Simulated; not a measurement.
# Meshes and cutoff for the phonons of CaS (Oldhamite, Fm-3m), part 3 of 3

How do the frequencies of CaS (Oldhamite, Fm-3m) move with q mesh, k mesh and cutoff?

DFT PBE, scalar-relativistic, plane waves, PAW; PAW set soft_1.

So far. Step 11 (Another k mesh, q mesh 2×2×2): The highest optical mode at the zone centre (no LO-TO term) is 214.7 cm⁻¹, +0.0 cm⁻¹ against the base run. Step 12 (Another k mesh, k-mesh 12×12×12, q mesh 2×2×2): The highest optical mode at the zone centre (no LO-TO term) is 214.8 cm⁻¹, +0.0 cm⁻¹ against the base run. The relaxed cell has a = 5.712 Å (conventional setting).

The database entry behind the starting cell differs from later determinations by our own check (0.1 to 0.3 % short, probably kX units), so it need not match the best structure at ambient conditions.

## Step 14: Another cutoff, cutoff 170 eV, q mesh 2×2×2

The cutoff is set to 170 eV on a small fixed q mesh.

The input, input.yaml:

```yaml
crystal:
  lattice:
    - [0.0, 2.8559400276, 2.8559400276]
    - [2.8559400276, 0.0, 2.8559400276]
    - [2.8559400276, 2.8559400276, 0.0]
  atoms:
    - { symbol: Ca, position: [0.0, 0.0, 0.0] }
    - { symbol: S, position: [0.5, 0.5, 0.5] }
kpoints:
  mp_grid: { grid: [8, 8, 8] }
hamiltonian:
  xc: pbe
  pseudopotentials: { kind: paw, paw: { folder: soft_1 } }
scf:
  occupations: { method: fixed }
output:
  eigenvalues: true
phonons:
  method: dfpt
  qmesh: [2, 2, 2]
  temperatures: { t_max: 1000, t_step: 50 }
  qpath:
    path:
      - [[0.0, 0.0, 0.0], [0.5, 0.0, 0.5], [0.625, 0.25, 0.625]]
      - [[0.375, 0.375, 0.75], [0.0, 0.0, 0.0], [0.5, 0.5, 0.5], [0.5, 0.25, 0.75], [0.5, 0.0, 0.5]]
    npoints: 10
basis:
  ecutwfc: 170
```

Run with:

```sh
$ dft run input.yaml --threads 4 --pin off --max-ram 10240MiB --backend cpu --events-out ev --progress --plain --runs-dir out
```

Numbers of over 12 decimals in the logs are rounded to 6 here.

What it wrote:

```text
Warning: basis.ecutwfc = 170 eV is below the records' recommended 420 eV, and the density's cutoff is lower with it unless basis.ecutrho_ratio is high enough to keep the records' density cutoff: compare with a run at a higher cutoff
[...]
Crystal: 2 atoms, lattice volume = 46.588 Å³
Basis set: ecut = 170 eV, 259 PW (Γ), exchange–correlation on 36×36×36 points (8 copies of the dense FFT grid, shifted against one another)
Bands: 12, of which v1, the nominal top of the filled ones, is band 8 counted from 1 (7 counted from 0)
Symmetry: 48 space group operations
k-points: 29 of 512
[...]
SCF iter   1: F=—  HF=-2719.640680 eV  |F-HF|=—  |Δ(HF+E_count)|=         —  Δρ=4.31e-2  dr2=4.47e-1  ethr=3.10e-3  ⟨swp⟩=4.8  Hψ=1924  notcnv=0  defer=36
[...]
SCF iter   9: F=-2719.602511 eV  HF=-2719.602511 eV  |F-HF|=0.00e0  |Δ(HF+E_count)|=  5.00e-12  Δρ=6.33e-9  dr2=6.36e-15  ethr=1.00e-12  ⟨swp⟩=6.7  Hψ=1970  notcnv=0
SCF 1 converged in 9 iterations: F = -2719.602511 eV  dr2 = 6.36e-15
[...]
k-points: 59 of 512 (irreducible under 8 space group operations, time reversal used)
[...]
SCF iter   3: F=-2719.602511 eV  HF=-2719.602511 eV  |F-HF|=4.55e-13  |Δ(HF+E_count)|=    0.00e0  Δρ=2.32e-8  dr2=1.94e-13  ethr=1.00e-12  ⟨swp⟩=1.0  Hψ=1652  notcnv=0
SCF 2 converged in 3 iterations: F = -2719.602511 eV  dr2 = 1.94e-13
[...]
SCF converged after 9 iterations
Free energy (F): -2719.602511 eV
[...]
Internal energy: -2719.602511 eV  (E = F + TS)
E sigma→0 (E₀):  -2719.602511 eV
Fermi energy:    5.970742 eV
[...]
--- Band table (eV; the first three rows and the last of 29) ---
  k-point 0: bands = [... 4 lower, -5.1256, 5.9707, 5.9707, 5.9707, 10.1359, 10.4846, 10.4846, 10.4846]
  k-point 1: bands = [... 4 lower, -4.9643, 5.3471, 5.7824, 5.7824, 10.5783, 10.8436, 10.8436, 11.0899]
  k-point 2: bands = [... 4 lower, -4.6616, 4.1755, 5.3788, 5.3788, 10.7275, 11.7136, 11.7136, 12.4243]
  k-point 28: bands = [... 4 lower, -4.1846, 4.2446, 4.2446, 4.4549, 11.5188, 11.5188, 12.6043, 14.0381]
[...]
ASR residual: 8.800e-4 → 0.000e0 eV/Å²; symmetrization residual: 1.223e-6 eV/Å²
  ASR residual per site (eV/Å²): 8.80e-4 6.89e-4
  Γ frequencies (cm⁻¹): 0.00 0.00 0.00 216.30 216.30 216.30
  Unit cell's response to a homogeneous field, on a k mesh of 8×8×8: 1 representative field direction (Σ response iterations 8)
  ε∞ (high-frequency dielectric tensor):
        4.588771    -0.000000    -0.000000
        0.000000     4.588771    -0.000000
        0.000000     0.000000     4.588771
  ε⁰ (static dielectric tensor): not given — the deck does not say what the cell's rigid motions are, and on a molecule in a box or a wire the rigid rotations would enter the sum over the modes at Γ. For a crystal or a slab, whose only rigid motions are the translations, set phonons.rigid_motions: translations.
  Born effective charges Z* (e; rows j = field, columns β = displacement):
    site 0:
         2.22519    0.00000   -0.00000
        -0.00000    2.22519   -0.00000
         0.00000   -0.00000    2.22519
    site 1:
        -2.22519   -0.00000    0.00000
         0.00000   -2.22519    0.00000
         0.00000    0.00000   -2.22519
  Z* charge neutrality: 4.718e-5 e pre-enforcement
[...]
optical modes at Γ without the LO–TO term, one row a degenerate level:
      ω (cm⁻¹)  modes    IR ((D/Å)²/amu)
        216.30      3            19.2403
  optical modes at Γ + LO–TO along q̂ = [1.0000, 0.0000, 0.0000]:
      ω (cm⁻¹)  modes    IR ((D/Å)²/amu)
        216.30      2            12.8269
        332.82      1             6.4134
  optical modes at Γ + LO–TO along q̂ = [0.0000, 1.0000, 0.0000]:
      ω (cm⁻¹)  modes    IR ((D/Å)²/amu)
        216.30      2            12.8269
        332.82      1             6.4134
  optical modes at Γ + LO–TO along q̂ = [0.0000, 0.0000, 1.0000]:
      ω (cm⁻¹)  modes    IR ((D/Å)²/amu)
        216.30      2            12.8269
        332.82      1             6.4134
--- Phonons (arbitrary-q DFPT): 3 irreducible q on the 2×2×2 mesh ---
[...]
interpolated dispersion: 63 rows × 6 modes
[...]
```

Run time: 4.8 s. Hardware: 4 threads of Arm Neoverse V1, shared host; peak memory 0.39 GiB.

The run finished; it serves as a test, and its numbers are not taken as the result.

## Step 15: Another cutoff, cutoff 230 eV, q mesh 2×2×2

The cutoff is set to 230 eV on a small fixed q mesh.

Edit input.yaml of step 14 so:

```diff
@@ -27,2 +27,2 @@
 basis:
-  ecutwfc: 170
+  ecutwfc: 230
```

What it wrote:

```text
[...]
Crystal: 2 atoms, lattice volume = 46.588 Å³
Basis set: ecut = 230 eV, 339 PW (Γ), exchange–correlation on 40×40×40 points (8 copies of the dense FFT grid, shifted against one another)
Bands: 12, of which v1, the nominal top of the filled ones, is band 8 counted from 1 (7 counted from 0)
Symmetry: 48 space group operations
k-points: 29 of 512
[...]
SCF iter   1: F=—  HF=-2723.090862 eV  |F-HF|=—  |Δ(HF+E_count)|=         —  Δρ=3.48e-2  dr2=6.94e-1  ethr=3.10e-3  ⟨swp⟩=5.2  Hψ=1965  notcnv=0  defer=16
[...]
SCF iter   8: F=-2722.870198 eV  HF=-2722.870198 eV  |F-HF|=5.46e-12  |Δ(HF+E_count)|=   4.08e-9  Δρ=1.35e-7  dr2=7.87e-12  ethr=1.00e-12  ⟨swp⟩=7.0  Hψ=2605  notcnv=0
SCF 1 converged in 8 iterations: F = -2722.870198 eV  dr2 = 7.87e-12
[...]
k-points: 59 of 512 (irreducible under 8 space group operations, time reversal used)
[...]
SCF iter   3: F=-2722.870198 eV  HF=-2722.870198 eV  |F-HF|=1.82e-12  |Δ(HF+E_count)|=  1.82e-12  Δρ=7.04e-8  dr2=1.05e-12  ethr=1.00e-12  ⟨swp⟩=1.0  Hψ=1652  notcnv=0
SCF 2 converged in 3 iterations: F = -2722.870198 eV  dr2 = 1.05e-12
[...]
SCF converged after 8 iterations
Free energy (F): -2722.870198 eV
[...]
Internal energy: -2722.870198 eV  (E = F + TS)
E sigma→0 (E₀):  -2722.870198 eV
Fermi energy:    5.897078 eV
[...]
--- Band table (eV; the first three rows and the last of 29) ---
  k-point 0: bands = [... 4 lower, -5.3005, 5.8971, 5.8971, 5.8971, 10.0559, 10.2464, 10.2464, 10.2464]
  k-point 1: bands = [... 4 lower, -5.2191, 5.2475, 5.6815, 5.6815, 10.1685, 10.4271, 10.4271, 10.8364]
  k-point 2: bands = [... 4 lower, -4.9485, 4.0970, 5.2549, 5.2549, 10.2780, 11.0218, 11.0218, 12.1958]
  k-point 28: bands = [... 4 lower, -4.6092, 4.1321, 4.1321, 4.3723, 10.8025, 10.8025, 11.9538, 12.5007]
[...]
ASR residual: 1.626e-4 → 0.000e0 eV/Å²; symmetrization residual: 3.746e-7 eV/Å²
  ASR residual per site (eV/Å²): 1.63e-4 3.66e-5
  Γ frequencies (cm⁻¹): 0.00 0.00 0.00 222.61 222.61 222.61
[...]
ε∞ (high-frequency dielectric tensor):
        4.875684    -0.000000     0.000000
        0.000000     4.875684    -0.000000
       -0.000000    -0.000000     4.875684
[...]
Born effective charges Z* (e; rows j = field, columns β = displacement):
    site 0:
         2.34883    0.00000   -0.00000
         0.00000    2.34883   -0.00000
         0.00000   -0.00000    2.34883
    site 1:
        -2.34883   -0.00000    0.00000
        -0.00000   -2.34883    0.00000
         0.00000    0.00000   -2.34883
  Z* charge neutrality: 2.441e-5 e pre-enforcement
[...]
optical modes at Γ without the LO–TO term, one row a degenerate level:
      ω (cm⁻¹)  modes    IR ((D/Å)²/amu)
        222.61      3            21.4378
  optical modes at Γ + LO–TO along q̂ = [1.0000, 0.0000, 0.0000]:
      ω (cm⁻¹)  modes    IR ((D/Å)²/amu)
        222.61      2            14.2919
        341.55      1             7.1459
  optical modes at Γ + LO–TO along q̂ = [0.0000, 1.0000, 0.0000]:
      ω (cm⁻¹)  modes    IR ((D/Å)²/amu)
        222.61      2            14.2919
        341.55      1             7.1459
  optical modes at Γ + LO–TO along q̂ = [0.0000, 0.0000, 1.0000]:
      ω (cm⁻¹)  modes    IR ((D/Å)²/amu)
        222.61      2            14.2919
        341.55      1             7.1459
--- Phonons (arbitrary-q DFPT): 3 irreducible q on the 2×2×2 mesh ---
[...]
interpolated dispersion: 63 rows × 6 modes
[...]
```

Run time: 6.4 s. Hardware: 4 threads; peak memory 0.43 GiB; 22 s of CPU time.

The run finished; it serves as a test, and its numbers are not taken as the result.

## Step 16: Another cutoff, cutoff 290 eV, q mesh 2×2×2

The cutoff is set to 290 eV on a small fixed q mesh.

Edit input.yaml of step 15 so:

```diff
@@ -27,2 +27,2 @@
 basis:
-  ecutwfc: 230
+  ecutwfc: 290
```

What it wrote:

```text
[...]
Crystal: 2 atoms, lattice volume = 46.588 Å³
Basis set: ecut = 290 eV, 531 PW (Γ), exchange–correlation on 48×48×48 points (8 copies of the dense FFT grid, shifted against one another)
Bands: 12, of which v1, the nominal top of the filled ones, is band 8 counted from 1 (7 counted from 0)
Symmetry: 48 space group operations
k-points: 29 of 512
[...]
SCF iter   1: F=—  HF=-2723.495048 eV  |F-HF|=—  |Δ(HF+E_count)|=         —  Δρ=3.55e-2  dr2=7.79e-1  ethr=3.10e-3  ⟨swp⟩=4.7  Hψ=1970  notcnv=0  defer=16
[...]
SCF iter   9: F=-2723.230417 eV  HF=-2723.230417 eV  |F-HF|=4.55e-13  |Δ(HF+E_count)|=  2.14e-11  Δρ=2.55e-8  dr2=2.34e-13  ethr=1.00e-12  ⟨swp⟩=8.7  Hψ=2408  notcnv=0
SCF 1 converged in 9 iterations: F = -2723.230417 eV  dr2 = 2.34e-13
[...]
k-points: 59 of 512 (irreducible under 8 space group operations, time reversal used)
[...]
SCF iter   5: F=-2723.230417 eV  HF=-2723.230417 eV  |F-HF|=5.68e-11  |Δ(HF+E_count)|=  1.82e-11  Δρ=3.07e-7  dr2=7.35e-11  ethr=1.00e-12  ⟨swp⟩=4.1  Hψ=3067  notcnv=0
SCF 2 converged in 5 iterations: F = -2723.230417 eV  dr2 = 7.35e-11
[...]
SCF converged after 9 iterations
Free energy (F): -2723.230417 eV
[...]
Internal energy: -2723.230417 eV  (E = F + TS)
E sigma→0 (E₀):  -2723.230417 eV
Fermi energy:    5.891827 eV
[...]
--- Band table (eV; the first three rows and the last of 29) ---
  k-point 0: bands = [... 4 lower, -5.3940, 5.8918, 5.8918, 5.8918, 10.0015, 10.0640, 10.0640, 10.0640]
  k-point 1: bands = [... 4 lower, -5.2890, 5.2394, 5.6723, 5.6723, 10.0505, 10.2895, 10.2895, 10.7748]
  k-point 2: bands = [... 4 lower, -5.0211, 4.0894, 5.2387, 5.2387, 10.1813, 10.8655, 10.8655, 12.0547]
  k-point 28: bands = [... 4 lower, -4.6644, 4.1295, 4.1295, 4.3652, 10.7169, 10.7169, 11.8740, 12.2967]
[...]
ASR residual: 3.314e-5 → 0.000e0 eV/Å²; symmetrization residual: 6.232e-7 eV/Å²
  ASR residual per site (eV/Å²): 2.90e-6 3.31e-5
  Γ frequencies (cm⁻¹): 0.00 0.00 0.00 214.43 214.43 214.43
[...]
ε∞ (high-frequency dielectric tensor):
        4.967752    -0.000000    -0.000000
        0.000000     4.967752    -0.000000
        0.000000     0.000000     4.967752
[...]
Born effective charges Z* (e; rows j = field, columns β = displacement):
    site 0:
         2.36382    0.00000    0.00000
         0.00000    2.36382   -0.00000
         0.00000   -0.00000    2.36382
    site 1:
        -2.36382   -0.00000   -0.00000
        -0.00000   -2.36382    0.00000
         0.00000    0.00000   -2.36382
  Z* charge neutrality: 1.504e-5 e pre-enforcement
[...]
optical modes at Γ without the LO–TO term, one row a degenerate level:
      ω (cm⁻¹)  modes    IR ((D/Å)²/amu)
        214.43      3            21.7124
  optical modes at Γ + LO–TO along q̂ = [1.0000, 0.0000, 0.0000]:
      ω (cm⁻¹)  modes    IR ((D/Å)²/amu)
        214.43      2            14.4749
        335.68      1             7.2375
  optical modes at Γ + LO–TO along q̂ = [0.0000, 1.0000, 0.0000]:
      ω (cm⁻¹)  modes    IR ((D/Å)²/amu)
        214.43      2            14.4749
        335.68      1             7.2375
  optical modes at Γ + LO–TO along q̂ = [0.0000, 0.0000, 1.0000]:
      ω (cm⁻¹)  modes    IR ((D/Å)²/amu)
        214.43      2            14.4749
        335.68      1             7.2375
--- Phonons (arbitrary-q DFPT): 3 irreducible q on the 2×2×2 mesh ---
[...]
interpolated dispersion: 63 rows × 6 modes
[...]
```

Run time: 7.3 s. Hardware: 4 threads; peak memory 0.47 GiB.

The run finished; it serves as a test, and its numbers are not taken as the result.

## Step 17: Another cutoff, cutoff 360 eV, q mesh 2×2×2

The cutoff is set to 360 eV on a small fixed q mesh.

Edit input.yaml of step 16 so:

```diff
@@ -27,2 +27,2 @@
 basis:
-  ecutwfc: 290
+  ecutwfc: 360
```

What it wrote:

```text
[...]
Crystal: 2 atoms, lattice volume = 46.588 Å³
Basis set: ecut = 360 eV, 725 PW (Γ), exchange–correlation on 50×50×50 points (8 copies of the dense FFT grid, shifted against one another)
Bands: 12, of which v1, the nominal top of the filled ones, is band 8 counted from 1 (7 counted from 0)
Symmetry: 48 space group operations
k-points: 29 of 512
[...]
optical modes at Γ + LO–TO along q̂ = [0.0000, 1.0000, 0.0000]:
      ω (cm⁻¹)  modes    IR ((D/Å)²/amu)
        214.74      2            14.4936
        335.74      1             7.2468
  optical modes at Γ + LO–TO along q̂ = [0.0000, 0.0000, 1.0000]:
      ω (cm⁻¹)  modes    IR ((D/Å)²/amu)
        214.74      2            14.4936
        335.74      1             7.2468
--- Phonons (arbitrary-q DFPT): 3 irreducible q on the 2×2×2 mesh ---
[...]
interpolated dispersion: 63 rows × 6 modes
[...]
[key lines of the parts left out:]
SCF converged after 9 iterations
Free energy (F): -2723.263079 eV
Fermi energy:    5.892318 eV
```

The job ended after 11 s (4 threads; peak memory 0.47 GiB; 42 s of CPU time).

The highest optical mode at the zone centre (no LO-TO term) is 214.7 cm⁻¹, +0.0 cm⁻¹ against the base run.

## Step 18: Another cutoff, cutoff 550 eV, q mesh 2×2×2

The cutoff is set to 550 eV on a small fixed q mesh.

Edit input.yaml of step 17 so:

```diff
@@ -27,2 +27,2 @@
 basis:
-  ecutwfc: 360
+  ecutwfc: 550
```

What it wrote:

```text
[...]
Crystal: 2 atoms, lattice volume = 46.588 Å³
Basis set: ecut = 550 eV, 1363 PW (Γ), exchange–correlation on 64×64×64 points (8 copies of the dense FFT grid, shifted against one another)
Bands: 12, of which v1, the nominal top of the filled ones, is band 8 counted from 1 (7 counted from 0)
Symmetry: 48 space group operations
k-points: 29 of 512
[...]
optical modes at Γ + LO–TO along q̂ = [0.0000, 1.0000, 0.0000]:
      ω (cm⁻¹)  modes    IR ((D/Å)²/amu)
        214.73      2            14.4953
        335.73      1             7.2476
  optical modes at Γ + LO–TO along q̂ = [0.0000, 0.0000, 1.0000]:
      ω (cm⁻¹)  modes    IR ((D/Å)²/amu)
        214.73      2            14.4953
        335.73      1             7.2476
--- Phonons (arbitrary-q DFPT): 3 irreducible q on the 2×2×2 mesh ---
[...]
interpolated dispersion: 63 rows × 6 modes
[...]
[key lines of the parts left out:]
SCF converged after 9 iterations
Free energy (F): -2723.264479 eV
Fermi energy:    5.892332 eV
```

Wall time 19 s (4 threads); peak memory 0.6 GiB.

Frequencies (cm⁻¹) solved at each irreducible wavevector; negative means imaginary. Frequencies by wavevector, by row:

| q in reciprocal lattice units | star | mode 1 | mode 2 | mode 3 | mode 4 | mode 5 | mode 6 |
| --- | --- | --- | --- | --- | --- | --- | --- |
| 0 0 0 | 1 | 0 | 0 | 0 | 214.7 | 214.7 | 214.7 |
| 0 0 -0.5 | 4 | 154 | 154 | 188.8 | 188.8 | 260 | 269.3 |
| 0 -0.5 -0.5 | 3 | 119.5 | 119.5 | 179.2 | 223.2 | 223.2 | 242.8 |

The highest optical mode at the zone centre (no LO-TO term) is 214.7 cm⁻¹, +0.0 cm⁻¹ against the base run.

## Step 19: What came out

```
mean frequency, q mesh 2×2×2                                             : 192 cm⁻¹
mean frequency, q mesh 3×3×3                                             : 192 cm⁻¹
mean frequency, q mesh 6×6×6                                             : 192 cm⁻¹
highest optical mode at the zone centre (no LO-TO term), k-mesh 2×2×2    : 61.0 cm⁻¹
highest optical mode at the zone centre (no LO-TO term), k-mesh 4×4×4    : 211 cm⁻¹
highest optical mode at the zone centre (no LO-TO term), k-mesh 6×6×6    : 214 cm⁻¹
highest optical mode at the zone centre (no LO-TO term), k-mesh 8×8×8    : 215 cm⁻¹
highest optical mode at the zone centre (no LO-TO term), k-mesh 12×12×12 : 215 cm⁻¹
highest optical mode at the zone centre (no LO-TO term), cutoff 170 eV   : 216 cm⁻¹
highest optical mode at the zone centre (no LO-TO term), cutoff 230 eV   : 223 cm⁻¹
highest optical mode at the zone centre (no LO-TO term), cutoff 290 eV   : 214 cm⁻¹
highest optical mode at the zone centre (no LO-TO term), cutoff 360 eV   : 215 cm⁻¹
highest optical mode at the zone centre (no LO-TO term), cutoff 550 eV   : 215 cm⁻¹
```

**Reading.** Over the whole q mesh series, coarse runs included, the mean frequency runs from 191.6 to 191.8 cm⁻¹; from 2×2×2 on it stays within 0.2 cm⁻¹ of the finest run (6×6×6), against a tolerance of 1.9. The k mesh changes along this series too, so part of the change is its. Over the whole k mesh series, coarse runs included, the lowest mode on the q mesh (acoustic modes at Γ apart) runs from -10.9 to 119.6 cm⁻¹; from 6×6×6 on all solved modes stay within 0.3 cm⁻¹ of the finest run (12×12×12), against a tolerance of 2.7. Over the whole cutoff series, coarse runs included, the lowest mode on the q mesh (acoustic modes at Γ apart) runs from 106.5 to 121.1 cm⁻¹; from 290 eV on all solved modes stay within 0.5 cm⁻¹ of the finest run (550 eV), against a tolerance of 2.7. All runs share the cell relaxed at the base settings, which is not exactly at rest under another k mesh or cutoff. These are harmonic frequencies at zero temperature: anharmonic shifts, linewidths and thermal expansion are left out.

[Logs are printed without paths, hosts, clocks, repeated set-up lines and the standing remarks that a program may print on its own settings, such as how far it seeks lower states.]

[Hosts, paths, dates, database ids (printed as entryN), source tags and the programs' standing remarks are cut or masked in the printed files.]
